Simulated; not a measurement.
**CaF2 (Fm-3m): the host for defect calculations**

Aim: the runs on the perfect crystal CaF2 (Fm-3m) that a defect calculation needs first.

Main program and level: unnamed code; plane-wave PAW DFT, PBEsol; relaxation of the host's cell and atoms; PAW set soft_1, in the first sound run; inputs show where later runs differ.

The experiments to compare with:

For CaF2, fluorite (Bridgman-grown crystal machined into a cylinder, 81 K), “Microwave characterisation of CaF2 at cryogenic temperatures using a dielectric resonator technique” (2012, arxiv:1209.0110) gives, by TE011 dielectric resonator: static dielectric constant (real relative permittivity at 29.25 GHz, 81 K) 6.505 ± 0.026 [Microwave value at 29.25 GHz; uncertainty dominated by sample dimensions].

Most raw output is cut from this account.

## Step 1: Set-up

The structure is cubic, space group Fm-3m (No. 225). The conventional cell has a = 5.516 Å, b = 5.516 Å, c = 5.516 Å, α = 90.00°, β = 90.00°, γ = 90.00°. Nearest to Ca lie 8 F at 2.39 Å. Nearest to F lie 4 Ca at 2.39 Å. Farther neighbours and most contacts between anions are not listed.

## Step 2: Host cell relaxation

Cell and atoms are relaxed together, until forces and stress fall under their thresholds.

The input, cell/input.yaml:

```yaml
crystal:
  lattice:
    - [0.0, 2.758026, 2.758026]
    - [2.758026, 0.0, 2.758026]
    - [2.758026, 2.758026, 0.0]
  atoms:
    - { symbol: Ca, position: [0.0, 0.0, 0.0] }
    - { symbol: F, position: [0.75, 0.75, 0.75] }
    - { symbol: F, position: [0.25, 0.25, 0.25] }
basis:
  ecutwfc: 420
  xc_grid: 2
hamiltonian:
  xc: pbesol
  pseudopotentials: { kind: paw, paw: { folder: soft_1 }, xc_functional: pbe }
kpoints:
  mp_grid: { grid: [9, 9, 9] }
scf:
  occupations: { method: fixed }
  max_iter: 100
relax:
  f_tol: 0.005
  max_steps: 60
  cell: {}
output:
  forces: true
  stress: true
checkpoint:
  write: "../cell.run"
  compress: false
  write_wavefunctions: false
  write_every: 100000
```

Command:

```bash
$ dft run input.yaml --threads 32 --pin off --max-ram 84787MiB --backend cuda --events-out ev --progress --plain --runs-dir out --max-vram 78GiB
```

Elapsed: 1.8 s, on 1 × NVIDIA GB200 with 32 threads of Arm Neoverse V2, shared host; peak memory 0.95 GiB.

The steps of the relaxation:

```
step  energy less that of the first step (eV)  largest force component (eV/Å)  pressure (GPa)  volume (Å³)
   1                                   0.0000                          0.0000           -4.03        41.96
   2                                  -0.0307                          0.0000           -0.49        40.13
   3                                  -0.0316                          0.0000            0.04        39.89
   4                                  -0.0284                          0.0000           -0.16        39.89
   5                                  -0.0286                          0.0000            0.00        39.81
  6*                                  -0.0285                          0.0000            0.00        39.81
```

Relaxation steps marked * repeat the geometry before them on a plane-wave basis chosen anew for their cell, so energy and pressure can jump there. The log counts 2 steps on a newly chosen plane-wave basis, not all of them marked here; energy and pressure can jump at such steps.

Forces are held to the 48 operations that the run works with; a distortion that breaks them can't arise in this run.

```
conventional cell, symmetrised  before  after  change
                         a (Å)   5.516  5.420  -1.7 %
                         b (Å)   5.516  5.420  -1.7 %
                         c (Å)   5.516  5.420  -1.7 %
              volume (Å³/atom)   13.99  13.27  -5.1 %
```

Final coordinates:

```xyz
3
Lattice="0.0000 2.7102 2.7102 2.7102 0.0000 2.7102 2.7102 2.7102 0.0000" Properties=species:S:1:pos:R:3 pbc="T T T"
Ca    0.0000    0.0000    0.0000
F     4.0652    4.0652    4.0652
F     1.3551    1.3551    1.3551
```

This step gave:

```
pressure : -0.003266 GPa
```

The relaxation ends with a pressure of 0.00 GPa.

## Step 3: Dielectric tensors of the host

The response to a uniform electric field gives the electronic dielectric tensor.

This step: plane-wave PAW DFPT, PBEsol; dielectric tensors, Born charges and zone-centre modes of the host; PAW set soft_1.

The input, eps/input.yaml:

```yaml
crystal:
  lattice:
    - [0.0, 2.710151393, 2.710151393]
    - [2.710151393, 0.0, 2.710151393]
    - [2.710151393, 2.710151393, 0.0]
  atoms:
    - { symbol: Ca, position: [0.0, 0.0, 0.0] }
    - { symbol: F, position: [0.75, 0.75, 0.75] }
    - { symbol: F, position: [0.25, 0.25, 0.25] }
basis:
  ecutwfc: 420
hamiltonian:
  xc: pbesol
  pseudopotentials: { kind: paw, paw: { folder: soft_1 }, xc_functional: pbe }
kpoints:
  mp_grid: { grid: [8, 8, 8] }
scf:
  occupations: { method: fixed }
  max_iter: 100
phonons:
  method: dfpt
  dielectric: true
  rigid_motions: translations
```

It took 3.2 s on 1 × NVIDIA GB200 with 32 threads; peak memory 1.4 GiB; 23 s of CPU time.

Electronic dielectric tensor:

```
2.32 0.00 0.00
0.00 2.32 0.00
0.00 0.00 2.32
```

Static dielectric tensor:

```
8.08 0.00 0.00
0.00 8.08 0.00
0.00 0.00 8.08
```

The electronic dielectric tensor is isotropic, 2.32. The static dielectric tensor is isotropic, 8.08.

## Step 4: Outcome

| Quantity | Value |
| --- | --- |
| primitive cell vectors, lengths | 3.833, 3.833, 3.833 Å |
| electronic dielectric constant | 2.32 |
| static dielectric constant | 8.08 |
| gap on the k-mesh of the response run (PBEsol) | 7.25 eV |

What this shows: The cell shrank by 5.1 % in volume. The k-mesh can miss the band edges, so this gap is an upper bound at this level. All at zero temperature.

Comparison with the measured values:

| quantity | measured | PBEsol |
| --- | --- | --- |
| static dielectric constant (mean of the tensor) | 6.505 | 8.08 (+24.3 %) |

Measured values from arxiv:1209.0110 (2012).

How well it matches: The static dielectric constant is off by +24.3 %: fair agreement. The grades are ours: good and fair within 10 and 25 % for the static dielectric constant. Zero-point motion and thermal expansion (measured at up to 81 K) are not in the computed static dielectric constant.

[Logs are printed without paths, hosts, clocks, repeated set-up lines and the standing remarks that a program may print on its own settings, such as how far it seeks lower states.]

[Hosts, paths, dates, database ids (printed as entryN), source tags and the programs' standing remarks are cut or masked in the printed files.]

[Runs of the host that timed out are not shown.]

[For some hosts the program warned that the k-mesh of the response run may be too coarse for force constants and the static dielectric constant; such warnings are not always shown.]
